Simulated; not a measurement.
# Zn (P6_3/mmc, 2 atoms in the cell): energy less the reference against strain, fitted and tested on a withheld row

The database entry behind the starting cell differs from later determinations by our own check (about 0.3 % long), so it need not match the best structure at ambient conditions.

System: Zn (P6_3/mmc, 2 atoms in the cell), 2 Zn in the cell. From the study “Zn (P6_3/mmc, 2 atoms in the cell): modes against biaxial strain in the (0001) plane, that of a and b”.

Method: DFT PBEsol, scalar-relativistic, plane waves, PAW; PAW set soft_1. Settings shared by all rows: cutoff 420 eV, 18×18×8 k-mesh. The PAW files were made for PBE; the program adapts parts of them to the functional of the run, but their partial waves stay those of PBE, an approximation that was not tested in this session. Only the zone centre was solved, so an instability at another wavevector cannot show here.

Stress is positive in compression; energies are extrapolated to zero smearing, and E0 is that at rest; the edges not held and the atoms are relaxed in each cell; all runs use 18×18×8 k points and Methfessel-Paxton smearing of 0.2 eV.

Results; the value marked ? is withheld:

```csv
strain (%),energy less the reference (meV/atom)
-4,40.45
-3,21.58
-2,?
-1,2.01
0,0.00
1,0.73
2,3.82
3,6.94
4,8.98
```

**Question.** Fit the rows given and predict the energy less the reference at strain = -2 %.

**Law.** Counted from rest, the energy starts with the square of the strain, and a cubic term holds the first anharmonic part. In symbols, E = c2 x² + c3 x³, x in %, with energy less the reference in meV/atom.

**Fit.** Least squares on 7 rows gives c2 = 1.5514 and c3 = -0.25007.

```csv
strain (%),computed,fit,computed − fit
-4,40.45,40.827,-0.377
-3,21.58,20.714,0.866
-1,2.01,1.801,0.209
1,0.73,1.301,-0.571
2,3.82,4.205,-0.385
3,6.94,7.211,-0.271
4,8.98,8.818,0.162
```

The cubic term is negative, so stretching costs less than compression of the same size.

**Prediction.** At strain = -2 % the law predicts 8.206 meV/atom. The computed value is 8.62 meV/atom, 0.414 above the prediction. The row lies between fitted rows, so this is an interpolation. The miss is about equal to the rms residual of the fit, 0.464.

Wall times in the study that this comes from, which may hold more runs than are used here (PBEsol, Zn, 2 atoms, k-mesh 18×18×8, cutoff 420 eV), all on 4 threads of Arm Neoverse V2, shared host:

| run | runs | wall time |
| --- | --- | --- |
| cell relaxation | 10 | 4.3 to 8.4 s each |
| DFPT phonons | 9 | 13 s each |

[Logs are printed without paths, hosts, clocks, repeated set-up lines and the standing remarks that a program may print on its own settings, such as how far it seeks lower states.]

[Hosts, paths, dates, database ids (printed as entryN), source tags and the programs' standing remarks are cut or masked in the printed files.]
